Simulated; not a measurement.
# Magnetic state of Fe3Ge from several starts

A self-consistent run ends on one state, which hangs on the start. Several orders of Fe3Ge are therefore started and their energies compared.

Method: PBEsol; plane-wave spin-polarised DFT, collinear, PAW, self-consistent single point; PAW set soft_1.

## 1. Starting point

It takes space group Pm-3m (No. 221, cubic). Conventional cell: a = 3.661 Å, b = 3.661 Å, c = 3.661 Å, α = 90.00°, β = 90.00°, γ = 90.00°. Nearest to Fe lie 4 Ge at 2.59 Å and 8 Fe at 2.59 Å. Nearest to Ge lie 12 Fe at 2.59 Å. Farther neighbours are not listed.

Structure file:

```cif
data_structure
_symmetry_space_group_name_H-M 'P 1'
_symmetry_Int_Tables_number 1
_cell_length_a 3.6605
_cell_length_b 3.6605
_cell_length_c 3.6605
_cell_angle_alpha 90.000
_cell_angle_beta 90.000
_cell_angle_gamma 90.000
_cell_volume 49.05
loop_
_atom_site_label
_atom_site_type_symbol
_atom_site_fract_x
_atom_site_fract_y
_atom_site_fract_z
_atom_site_occupancy
Fe1 Fe 0.00000 0.50000 0.50000 1
Fe2 Fe 0.50000 0.50000 0.00000 1
Fe3 Fe 0.50000 0.00000 0.50000 1
Ge4 Ge 0.00000 0.00000 0.00000 1
```

## 2. Run 1 (ferro +++)

A self-consistent run from these starting moments shows which magnetic state they lead to.

All moments start parallel, the simplest order.

File input.yaml:

```yaml
crystal:
  lattice:
    - [3.66050052, 0.0, 0.0]
    - [0.0, 3.66050052, 0.0]
    - [0.0, 0.0, 3.66050052]
  atoms:
    - { symbol: Fe, position: [0.0, 0.5, 0.5], spin: 2.8 }
    - { symbol: Fe, position: [0.5, 0.5, 0.0], spin: 2.8 }
    - { symbol: Fe, position: [0.5, 0.0, 0.5], spin: 2.8 }
    - { symbol: Ge, position: [0.0, 0.0, 0.0] }
magnetization:
  spin_polarized: true
kpoints:
  mp_grid: { grid: [12, 12, 12] }
hamiltonian:
  xc: pbesol
  pseudopotentials: { kind: paw, paw: { folder: soft_1 }, xc_functional: pbe }
scf:
  occupations: { method: fermi_dirac, width: 0.1 }
  lower_state_search: "off"
checkpoint:
  write: ground.run
  compress: false
  write_wavefunctions: false
  write_every: 100000
```

Launch:

```bash
$ dft run input.yaml --threads 4 --pin off --max-ram 8192MiB --backend cpu --events-out ev --progress --plain --runs-dir out
```

Numbers of over 12 decimals in the logs are rounded to 6 here.

The log of the run:

```text
Engine: dft, x86_64-unknown-linux-gnu
Pseudopotentials: kind: paw
Pseudopotential: Fe, paw, valence charge 16, recommended cutoff 420 eV (normal), soft_1/Fe.paw
Pseudopotential: Ge, paw, valence charge 14, recommended cutoff 420 eV (normal), soft_1/Ge.paw
Functional definition: PBEsol
  exchange = pbesol_x
  correlation = pbesol_c
Crystal: 4 atoms, lattice volume = 49.048 Å³
Basis set: ecut = 420 eV, 949 PW (Γ)
Bands: 43, of which v1, the nominal top of the filled ones, is band 31 counted from 1 (30 counted from 0)
Symmetry: 48 space group operations
Space group: Pm-3m (ITA 221), of the structure as read, at distance tolerance 3.7e-5 Å
Magnetic group: BNS 221.92 (UNI 1594), of the structure as read, at distance tolerance 3.7e-5 Å
k-points: 84 of 1728
Non-local potential: Fe, projectors of the file, l = 0: 3, l = 1: 2, l = 2: 3, l = 3: 1
Non-local potential: Ge, projectors of the file, l = 0: 2, l = 1: 2, l = 2: 3, l = 3: 1
PAW form: soft (Blöchl's): semilocal exchange-correlation on the pseudo side does not see the compensation charge
PAW frozen core: Fe, regenerated for the run's functional, and the local potential with it (the file was generated under x = pbe(κ = 0.804, μ = 0.219515), c = pbe(β = 0.066725))
PAW frozen core: Ge, regenerated for the run's functional, and the local potential with it (the file was generated under x = pbe(κ = 0.804, μ = 0.219515), c = pbe(β = 0.066725))
PAW one-centre angular grid: Fe, 590 points (default); XC on 64 Gauss nodes
PAW one-centre angular grid: Ge, 590 points (default); XC on 64 Gauss nodes
Initial density: superposition of atomic densities (chi_scale 0.1, normalization cell)
Starting moments: Σ|m| = 8.4 μB on 3 of 4 sites
Initial wavefunctions: pseudopotential atomic-orbital guess
Functional: x = pbesol(κ = 0.804, μ = 0.123457), c = pbesol(β = 0.046)
iter 1 solved again at ethr=1.69e-3 eV; its pass at ethr=3.10e-3 eV (dr2=1.05e0 eV) is discarded
SCF iter   1: F=—  HF=-17600.317934 eV  |F-HF|=—  |Δ(HF+E_count)|=         —  Δρ=4.59e-2 (↑4.59e-2 ↓4.23e-2)  dr2=1.05e0  dr2_m=6.68e-1  M=6.749 μB ∫|m|=7.017 μB  β_m=0.30  ethr=1.69e-3  ⟨swp⟩=1.4  Hψ=32465  notcnv=0
preconditioner: auto → Kerker (q_TF=auto, 2.837 Å⁻¹)  [metal: Δε(μ)=0.009 eV  Ē_g=13.645 eV  σ=0.100 eV  W_gap=0.02  n_scr=18 (ndim 8)  ℏωp=32.7 eV  f_vac=0.000  D(μ)=3.57/eV (n_scr^D=32)]
spin=Collinear: Kerker preconditioning applied to the charge; magnetization (m = ρ↑ − ρ↓) channel mixes plain (no charge-response kernel on spin).
SCF iter   2: F=—  HF=-17600.431548 eV  |F-HF|=—  |Δ(HF+E_count)|=   1.14e-1  Δρ=3.54e-2 (↑3.54e-2 ↓3.13e-2)  dr2=6.52e-1  dr2_m=3.70e-1  M=6.671 μB ∫|m|=6.989 μB  β_m=0.30  ethr=1.69e-3  ⟨swp⟩=2.0  Hψ=8633  notcnv=0
SCF iter   3: F=—  HF=-17600.368666 eV  |F-HF|=—  |Δ(HF+E_count)|=   6.29e-2  Δρ=2.01e-2 (↑1.80e-2 ↓2.01e-2)  dr2=1.12e-2  dr2_m=1.58e-1  M=6.690 μB ∫|m|=7.039 μB  β_m=0.30  ethr=1.05e-3  ⟨swp⟩=3.0  Hψ=12499  notcnv=0  defer=31
SCF iter   4: F=—  HF=-17600.430831 eV  |F-HF|=—  |Δ(HF+E_count)|=   6.22e-2  Δρ=1.55e-2 (↑1.36e-2 ↓1.55e-2)  dr2=8.34e-3  dr2_m=9.22e-2  M=6.639 μB ∫|m|=7.019 μB  β_m=0.30  ethr=1.80e-5  ⟨swp⟩=2.9  Hψ=13838  notcnv=0  defer=34
SCF iter   5: F=—  HF=-17600.462510 eV  |F-HF|=—  |Δ(HF+E_count)|=   3.17e-2  Δρ=1.10e-2 (↑1.08e-2 ↓1.10e-2)  dr2=1.25e-3  dr2_m=5.24e-2  M=6.609 μB ∫|m|=7.010 μB  β_m=0.30  ethr=1.35e-5  ⟨swp⟩=2.0  Hψ=11457  notcnv=0  defer=35
SCF iter   6: F=—  HF=-17600.482580 eV  |F-HF|=—  |Δ(HF+E_count)|=   2.01e-2  Δρ=8.55e-3 (↑8.55e-3 ↓8.14e-3)  dr2=1.61e-4  dr2_m=3.13e-2  M=6.578 μB ∫|m|=6.997 μB  β_m=0.30  ethr=2.02e-6  ⟨swp⟩=2.0  Hψ=11973  notcnv=0  defer=35
SCF iter   7: F=—  HF=-17600.495126 eV  |F-HF|=—  |Δ(HF+E_count)|=   1.25e-2  Δρ=6.51e-3 (↑6.51e-3 ↓6.32e-3)  dr2=8.40e-5  dr2_m=1.85e-2  M=6.555 μB ∫|m|=6.987 μB  β_m=0.30  ethr=2.60e-7  ⟨swp⟩=2.0  Hψ=12546  notcnv=0  defer=35
Mixer restart at iter 7: flushing history
spin-set hold released at iteration 7 (site moments contracting): the magnetisation degrees of freedom join the quasi-Newton model from the next iteration; the mixer history was flushed
SCF iter   8: F=—  HF=-17600.502095 eV  |F-HF|=—  |Δ(HF+E_count)|=   6.97e-3  Δρ=5.03e-3 (↑5.03e-3 ↓4.90e-3)  dr2=7.15e-5  dr2_m=1.10e-2  M=6.537 μB ∫|m|=6.979 μB  β_m=0.65  ethr=1.35e-7  ⟨swp⟩=2.0  Hψ=12555  notcnv=0  defer=35
SCF iter   9: F=—  HF=-17600.511109 eV  |F-HF|=—  |Δ(HF+E_count)|=   9.01e-3  Δρ=5.19e-4 (↑3.73e-4 ↓5.19e-4)  dr2=3.38e-5  dr2_m=8.02e-5  M=6.477 μB ∫|m|=6.947 μB  β_m=0.82  ethr=1.15e-7  ⟨swp⟩=3.1  Hψ=14044  notcnv=0  defer=35
SCF iter  10: F=—  HF=-17600.511190 eV  |F-HF|=—  |Δ(HF+E_count)|=   8.11e-5  Δρ=3.30e-4 (↑3.30e-4 ↓1.11e-4)  dr2=2.80e-5  dr2_m=1.69e-5  M=6.472 μB ∫|m|=6.940 μB  β_m=0.78  ethr=5.45e-8  ⟨swp⟩=2.2  Hψ=11554  notcnv=0  defer=35
SCF iter  11: F=—  HF=-17600.511179 eV  |F-HF|=—  |Δ(HF+E_count)|=   1.10e-5  Δρ=1.97e-4 (↑1.04e-4 ↓1.97e-4)  dr2=3.48e-5  dr2_m=1.68e-6  M=6.470 μB ∫|m|=6.937 μB  β_m=0.67  ethr=4.51e-8  ⟨swp⟩=2.0  Hψ=12145  notcnv=0  defer=35
SCF iter  12: F=—  HF=-17600.511174 eV  |F-HF|=—  |Δ(HF+E_count)|=   5.20e-6  Δρ=6.51e-5 (↑6.51e-5 ↓3.82e-5)  dr2=1.15e-6  dr2_m=8.74e-7  M=6.469 μB ∫|m|=6.936 μB  β_m=0.60  ethr=4.51e-8  ⟨swp⟩=2.4  Hψ=10818  notcnv=0  defer=35
SCF iter  13: F=—  HF=-17600.511173 eV  |F-HF|=—  |Δ(HF+E_count)|=   7.57e-7  Δρ=2.41e-5 (↑1.70e-5 ↓2.41e-5)  dr2=1.39e-7  dr2_m=1.57e-7  M=6.469 μB ∫|m|=6.936 μB  β_m=0.80  ethr=1.85e-9  ⟨swp⟩=2.1  Hψ=10532  notcnv=0  defer=35
iter 14 met the thresholds in force, and the SCF goes on: an eigenvalue changes by 0.61 meV, over its tolerance of 0.50 meV (output.eigenvalues, Limitations)
SCF iter  14: F=-17600.511173 eV  HF=-17600.511173 eV  |F-HF|=3.45e-8  |Δ(HF+E_count)|=   2.18e-7  Δρ=8.30e-6 (↑8.30e-6 ↓4.70e-6)  dr2=4.15e-8  dr2_m=5.35e-9  M=6.469 μB ∫|m|=6.935 μB  β_m=0.90  ethr=1.61e-10  ⟨swp⟩=3.0  Hψ=14921  notcnv=0
SCF iter  15: F=-17600.511173 eV  HF=-17600.511173 eV  |F-HF|=1.67e-10  |Δ(HF+E_count)|=   2.72e-9  Δρ=1.00e-6 (↑4.48e-7 ↓1.00e-6)  dr2=6.82e-10  dr2_m=6.57e-11  M=6.469 μB ∫|m|=6.935 μB  ethr=6.69e-11  ⟨swp⟩=1.0  Hψ=19591  notcnv=0
SCF 1 converged in 15 iterations: F = -17600.511173 eV  dr2 = 6.82e-10
  greatest PAW one-centre occupation: 1.001 electrons in one spin orbital (limit 2), on the Fe atom at site 2 (counted from 0), in its partial waves of l = 1
SCF converged after 15 iterations
an eigenvalue changed by more than its tolerance at an iteration that met the thresholds in force, so the SCF went on 1 time: the last check found none over its tolerance
Magnetization: 6.4689 μB (34.2345 up, 27.7655 down)
Absolute magnetization: 6.9376 μB (∫|ρ↑−ρ↓|, with the PAW one-centre terms)
Spin contamination: 0.1139 ħ² per cell (⟨S²⟩ above its minimum at these occupations)
Per-site moments (μB) at R_I (Å): [(2.215296, 1.067700), (2.215296, 1.067700), (2.215296, 1.067700), (-0.114420, 1.067700)]
Free energy (F): -17600.511173 eV
Harris-Foulkes:  -17600.511173 eV  (|F-HF|=1.67e-10)
Internal energy: -17600.401515 eV  (E = F + TS)
E sigma→0 (E₀):  -17600.456344 eV
Entropy (-TS):   -0.109658 eV (-27.414 meV/atom)
Fermi energy:    17.541136 eV
--- Per-component energies (eV) ---
  E_band       = -725.843575
  E_kinetic    = 1085.494723
  E_local      = -8204.502904  (includes V_loc(G=0)·N_el)
  E_nonlocal   = 1097.621856
  E_hartree    = 3528.064287
  E_xc         = -400.967308
  E_vxc        = -490.760378  (∫ρ·V_xc dr)
  E_paw        = -6028.014393  (= ΣΔE_a)
  E_vpaw       = -1269.820527  (= ΣTr[D̂ρ^β])
  E_aug_tail   = -0.002961  (compensation charges beyond the density's cutoff)
  E_ewald      = -8679.550360
  E_core_change = 1.455544  (= ΣΔE_core)
  E_smearing   = -0.109658  (= −TS)
  E_closure    = 0.000000  (closes the sum)
  Σ components = -17600.511173   (vs F -17600.511173, Δ=0.00e0)
```

Wall time 5.2 s (4 threads of Intel Xeon Platinum 8488C (Sapphire Rapids), shared host); peak memory 0.56 GiB.

Reading the cycles: dr2 is the Hartree energy of the density residual (eV), the measure of convergence; HF is the Harris–Foulkes estimate of the energy, which meets the free energy F at convergence.

Site moment by atom:

```csv
atom,site moment (μB)
Fe1,2.22
Fe2,2.22
Fe3,2.22
Ge4,-0.11
```

The run ends ferromagnetic, with moments up to 2.22 μB.

## 3. Start 2: ferri ++−

Now an order with opposed moments, at the same cutoff and smearing.

input.yaml, as its differences from that of step 2:

```diff
@@ -8,3 +8,3 @@
     - { symbol: Fe, position: [0.5, 0.5, 0.0], spin: 2.8 }
-    - { symbol: Fe, position: [0.5, 0.0, 0.5], spin: 2.8 }
+    - { symbol: Fe, position: [0.5, 0.0, 0.5], spin: -2.8 }
     - { symbol: Ge, position: [0.0, 0.0, 0.0] }
```

The log of the run:

```text
[...]
Crystal: 4 atoms, lattice volume = 49.048 Å³
Basis set: ecut = 420 eV, 949 PW (Γ)
Bands: 43, of which v1, the nominal top of the filled ones, is band 31 counted from 1 (30 counted from 0)
Symmetry: 16 space group operations
[...]
k-points: 196 of 1728
[...]
Starting moments: Σ|m| = 8.4 μB on 3 of 4 sites
[...]
SCF iter  27: F=-17599.948196 eV  HF=-17599.948196 eV  |F-HF|=4.13e-8  |Δ(HF+E_count)|=   9.69e-7  Δρ=6.99e-6 (↑6.99e-6 ↓2.91e-6)  dr2=4.62e-8  dr2_m=2.87e-9  M=2.208 μB ∫|m|=6.227 μB  ethr=6.40e-11  ⟨swp⟩=1.1  Hψ=47901  notcnv=0
SCF 1 converged in 27 iterations: F = -17599.948196 eV  dr2 = 4.62e-8
[...]
SCF converged after 27 iterations
[...]
Magnetization: 2.2078 μB (32.1039 up, 29.8961 down)
Absolute magnetization: 6.2301 μB (∫|ρ↑−ρ↓|, with the PAW one-centre terms)
[...]
Per-site moments (μB) at R_I (Å): [(2.056772, 1.067700), (2.056772, 1.067700), (-1.873156, 1.067700), (-0.024777, 1.067700)]
Free energy (F): -17599.948196 eV
[...]
Internal energy: -17599.754309 eV  (E = F + TS)
E sigma→0 (E₀):  -17599.851253 eV
Entropy (-TS):   -0.193887 eV (-48.472 meV/atom)
Fermi energy:    17.411644 eV
[...]
```

Elapsed: 20 s, on 4 threads; peak memory 0.84 GiB.

Site moment by atom:

```csv
atom,site moment (μB)
Fe1,2.06
Fe2,2.06
Fe3,-1.87
Ge4,-0.02
```

The run ends ferrimagnetic, with moments up to 2.06 μB, 141 meV an atom above the first run in free energy.

## 4. Order 3, typed as antiferro q=(0,1/2,1/2) +−+−+−

Wavevectors q are in fractions of the reciprocal vectors of the first cell as typed.

The cell is doubled to 8 atoms to hold this order.

input.yaml, the sections that differ from step 3:

```yaml
crystal:
  lattice:
    - [3.66050052, 0.0, 0.0]
    - [0.0, 7.32100104, 0.0]
    - [0.0, 3.66050052, 3.66050052]
  atoms:
    - { symbol: Fe, position: [0.0, 0.0, 0.5], spin: 2.8 }
    - { symbol: Fe, position: [0.0, 0.5, 0.5], spin: -2.8 }
    - { symbol: Fe, position: [0.5, 0.25, 0.0], spin: 2.8 }
    - { symbol: Fe, position: [0.5, 0.75, 0.0], spin: -2.8 }
    - { symbol: Fe, position: [0.5, 0.75, 0.5], spin: 2.8 }
    - { symbol: Fe, position: [0.5, 0.25, 0.5], spin: -2.8 }
    - { symbol: Ge, position: [0.0, 0.0, 0.0] }
    - { symbol: Ge, position: [0.0, 0.5, 0.0] }
kpoints:
  mp_grid: { grid: [12, 6, 12] }
# magnetization, hamiltonian, scf, checkpoint: as in step 3
```

The log of the run:

```text
[...]
Crystal: 8 atoms, lattice volume = 98.096 Å³
Basis set: ecut = 420 eV, 1901 PW (Γ)
Bands: 85, of which v1, the nominal top of the filled ones, is band 62 counted from 1 (61 counted from 0)
Symmetry: 4 space group operations
[...]
k-points: 175 of 864 (time reversal used)
[...]
Starting moments: Σ|m| = 16.8 μB on 6 of 8 sites
[...]
Per-site moments (μB) at R_I (Å): [(2.122281, 1.067700), (-2.122281, 1.067700), (2.010409, 1.067700), (-2.010409, 1.067700), (2.010409, 1.067700), (-2.010409, 1.067700), (-0.00183205, 1.067700), (0.00183205, 1.067700)]
Free energy (F): -35200.252502 eV
[...]
Internal energy: -35199.936917 eV  (E = F + TS)
E sigma→0 (E₀):  -35200.094710 eV
Entropy (-TS):   -0.315585 eV (-39.448 meV/atom)
Fermi energy:    17.322363 eV
[...]
[key lines of the parts left out:]
SCF converged after 21 iterations
Magnetization: 0.0000 μB (62.0000 up, 62.0000 down)
```

Wall time 47 s (4 threads); peak memory 1.7 GiB.

Site moment by atom:

```csv
atom,site moment (μB)
Fe1,2.12
Fe2,-2.12
Fe3,2.01
Fe4,-2.01
Fe5,2.01
Fe6,-2.01
Ge7,0.00
Ge8,0.00
```

The run ends antiferromagnetic, with moments up to 2.12 μB, 96.2 meV an atom above the first run in free energy.

## 5. Start 4: antiferro q=(0,0,1/2) +−+−+−

The density is converged from the given moments; the state reached depends on that start.

This order needs a doubled cell of 8 atoms.

This run holds the same structure in another cell (b 7.321 → 3.661 Å, c 5.177 → 7.321 Å, α 45.0 → 90.0°).

input.yaml, the sections that differ from step 4:

```yaml
crystal:
  lattice:
    - [3.66050052, 0.0, 0.0]
    - [0.0, 3.66050052, 0.0]
    - [0.0, 0.0, 7.32100104]
  atoms:
    - { symbol: Fe, position: [0.0, 0.5, 0.25], spin: 2.8 }
    - { symbol: Fe, position: [0.0, 0.5, 0.75], spin: -2.8 }
    - { symbol: Fe, position: [0.5, 0.5, 0.0], spin: 2.8 }
    - { symbol: Fe, position: [0.5, 0.5, 0.5], spin: -2.8 }
    - { symbol: Fe, position: [0.5, 0.0, 0.25], spin: 2.8 }
    - { symbol: Fe, position: [0.5, 0.0, 0.75], spin: -2.8 }
    - { symbol: Ge, position: [0.0, 0.0, 0.0] }
    - { symbol: Ge, position: [0.0, 0.0, 0.5] }
kpoints:
  mp_grid: { grid: [12, 12, 6] }
# magnetization, hamiltonian, scf, checkpoint: as in step 4
```

The log of the run:

```text
[...]
Crystal: 8 atoms, lattice volume = 98.096 Å³
Basis set: ecut = 420 eV, 1921 PW (Γ)
Bands: 85, of which v1, the nominal top of the filled ones, is band 62 counted from 1 (61 counted from 0)
Symmetry: 8 space group operations
[...]
k-points: 112 of 864 (time reversal used)
[...]
Starting moments: Σ|m| = 16.8 μB on 6 of 8 sites
[...]
Per-site moments (μB) at R_I (Å): [(2.199890, 1.067700), (-2.199890, 1.067700), (2.055187, 1.067700), (-2.055187, 1.067700), (2.199890, 1.067700), (-2.199890, 1.067700), (-0.016907, 1.067700), (0.016907, 1.067700)]
Free energy (F): -35200.458906 eV
[...]
Internal energy: -35200.119951 eV  (E = F + TS)
E sigma→0 (E₀):  -35200.289429 eV
Entropy (-TS):   -0.338955 eV (-42.369 meV/atom)
Fermi energy:    17.382912 eV
[...]
[key lines of the parts left out:]
SCF converged after 21 iterations
Magnetization: 0.0000 μB (62.0000 up, 62.0000 down)
```

Elapsed: 30 s, on 4 threads; peak memory 1.3 GiB; 2 min of CPU time.

The run ends antiferromagnetic, with moments up to 2.20 μB, 70.4 meV an atom above the first run in free energy.

## 6. Start 5: antiferro q=(0,0,1/2) +−+−−+

This order needs a doubled cell of 8 atoms.

input.yaml, as its differences from that of step 5:

```diff
@@ -10,4 +10,4 @@
     - { symbol: Fe, position: [0.5, 0.5, 0.5], spin: -2.8 }
-    - { symbol: Fe, position: [0.5, 0.0, 0.25], spin: 2.8 }
-    - { symbol: Fe, position: [0.5, 0.0, 0.75], spin: -2.8 }
+    - { symbol: Fe, position: [0.5, 0.0, 0.25], spin: -2.8 }
+    - { symbol: Fe, position: [0.5, 0.0, 0.75], spin: 2.8 }
     - { symbol: Ge, position: [0.0, 0.0, 0.0] }
```

The log of the run:

```text
[...]
Crystal: 8 atoms, lattice volume = 98.096 Å³
Basis set: ecut = 420 eV, 1921 PW (Γ)
Bands: 85, of which v1, the nominal top of the filled ones, is band 62 counted from 1 (61 counted from 0)
Symmetry: 8 space group operations
[...]
k-points: 112 of 864 (time reversal used)
[...]
Starting moments: Σ|m| = 16.8 μB on 6 of 8 sites
[...]
Per-site moments (μB) at R_I (Å): [(1.940382, 1.067700), (-1.940382, 1.067700), (2.030768, 1.067700), (-2.030768, 1.067700), (-1.940382, 1.067700), (1.940382, 1.067700), (-0.015590, 1.067700), (0.015590, 1.067700)]
Free energy (F): -35199.979140 eV
[...]
Internal energy: -35199.609421 eV  (E = F + TS)
E sigma→0 (E₀):  -35199.794281 eV
Entropy (-TS):   -0.369719 eV (-46.215 meV/atom)
Fermi energy:    17.336577 eV
[...]
[key lines of the parts left out:]
SCF converged after 25 iterations
Magnetization: 0.0000 μB (62.0000 up, 62.0000 down)
```

Wall time 36 s (4 threads); peak memory 1.3 GiB; 2.3 min of CPU time.

The run ends antiferromagnetic, with moments up to 2.03 μB, 130 meV an atom above the first run in free energy.

## 7. Ranking

Lowest of the starts tried; no proof of the ground state. Ranking, by row:

```csv
typed order,final state,order kept,energy over the lowest (meV an atom),energy (meV a magnetic atom),largest moment (μB),net moment (μB a cell),atoms
ferro +++,ferromagnetic,yes,0,0,2.215,6.469,4
"antiferro q=(0,0,1/2) +-+-+-",antiferromagnetic,yes,70.43,93.91,2.2,0,8
"antiferro q=(0,1/2,1/2) +-+-+-",antiferromagnetic,yes,96.23,128.3,2.122,0,8
"antiferro q=(0,0,1/2) +-+--+",antiferromagnetic,yes,130.4,173.9,2.031,0,8
ferri ++-,ferrimagnetic,yes,140.7,187.7,2.057,2.208,4
```

## 8. Against a Heisenberg model

Couplings from a run on the lowest state (constrained moments), the nearest shells, then any above a tenth of the largest J:

```csv
pair,distance (Å),mean J (meV),range within the shell (meV)
Fe–Fe,2.59,22.2,0
Fe–Fe,3.66,-0.760,5.1
Fe–Fe,4.48,-0.804,0
Fe–Fe,5.18,-1.32,6.2
Fe–Fe,5.79,0.859,0
Fe–Fe,6.34,0.240,0
Fe–Fe,6.85,-0.361,0
Fe–Fe,7.32,-0.662,0.38
```

With E = −Σ J e·e over ordered pairs, summed pair by pair out to 7.77 Å, the orders cost (meV a magnetic atom):

```csv
typed order,self-consistent,from the couplings
ferro +++,0.0,0.0
"antiferro q=(0,0,1/2) +-+-+-",93.9,78.3
"antiferro q=(0,1/2,1/2) +-+-+-",128.3,145.1
"antiferro q=(0,0,1/2) +-+--+",173.9,225.7
ferri ++-,187.7,229.8
```

## 9. Outcome

```
lowest state found                : ferromagnetic (typed ferro +++)
largest site moment in that state : 2.22 μB
net moment a cell in that state   : 6.47 μB
next state                        : antiferromagnetic, 93.9 meV a magnetic atom higher
```

Of the runs that finished, the ferromagnetic state from the start «ferro +++» lies lowest, with moments up to 2.22 μB, 94 meV a magnetic atom below the next, an antiferromagnetic state. The couplings rank the orders as the self-consistent runs do; the largest miss is 51.9 meV, on an order at 174 meV.

What this leaves open: Only free energies at a smearing of 0.1 eV are compared; with states at the Fermi level the differences shift at zero width. Only 5 distinct collinear end states were compared; further patterns, canted and longer-period orders are not in the ranking. The cell is a computed entry of a database, at its computed volume; whether it is the phase that this substance takes at low temperature was not checked, so the results belong to this structure alone. The program's own search for lower states was off in the run that this rests on.

[Logs and program files are shortened in this print: banners, set-up blocks, solver, clock and traceback lines can be left out without a mark of their own.]

[Logs are printed without paths, hosts, clocks, repeated set-up lines and the standing remarks that a program may print on its own settings, such as how far it seeks lower states.]

[Hosts, paths, dates, database ids (printed as entryN), source tags and the programs' standing remarks are cut or masked in the printed files.]

[Where a cell is said to come from a database of computed structures, the database is the Materials Project.]
